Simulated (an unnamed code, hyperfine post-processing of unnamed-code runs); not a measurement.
# Mn(OH)2: working out a paramagnetic 1H shift

A spin-polarised calculation (DFT, PBEsol+U, plane-wave PAW, default files (PAW set soft_2), collinear spin, scalar-relativistic; the unnamed code) with all Mn moments parallel (S = 2.5 each) puts a spin density ρ↑ − ρ↓ of 0.02704 e/Å³, counted along the moments, at one H nucleus (3 Mn through links of 119° (3)). Take g = 2, spin-only moments and Θ = 0 K (a pure Curie law); γ/2π of 1H is 42.5775 MHz/T.

**Task.** Find the contact field, the hyperfine constant and the contact shift at 340 K and 360 K, supposing that the crystal is a paramagnet with these local moments at both.

1. A spin density ρ_s carries a moment density μB ρ_s, and the contact field is B_c = (2μ₀/3) μB ρ_s. For 1 e/Å³ that is 7.769 T, so B_c = 0.2101 T.

2. With H = A S·I summed over the ions, A = γB_c/(2πS) = 42.5775 × 0.2101 / 2.5 = 3.58 MHz.

3. In a field B0 the paramagnet reaches only a fraction of saturation, M/M_sat = g μB (S + 1) B0 / [3 k_B (T − Θ)]. At 340 K this is 4.6098e-03 per tesla, or 1.08 % at 2.35 T.

4. The shift is that fraction of B_c over B0, so B0 drops out: δ = 0.2101 × 4.6098e-03 × 10⁶ = 969 ppm at 340 K.

5. At 360 K it scales by (340 − Θ)/(360 − Θ) = 0.944, to 915 ppm.

6. The sign says that the spin at the nucleus is parallel to the Mn moments, as where half-filled orbitals delocalise onto the site. Over this level and the 2 others of the session's ladder with the same moment and an open gap (any hybrids aside), the field runs from 0.195 to 0.230 T. Spin flips in this cell gave a rough Θ of -34 K, not relied on, which would scale the first shift by 0.91. The flip reverses only 4 of the 6 nearest couplings; if all are alike and farther ones are small, Θ would be near -50 K, and at 340 K every shift would be 0.87 times the value at Θ = 0. Orbital and pseudocontact parts are not included.

The run (unnamed code, SCF and fields at the nuclei, PBEsol+U, spin-polarised, MnH2O2, 10 atoms, k-mesh 4×7×5, cutoff 420 eV) took 17 s on 4 threads of Arm Neoverse V2, shared host.

[Hosts, paths, dates, database ids (printed as entryN), source tags and the programs' standing remarks are cut or masked in the printed files.]
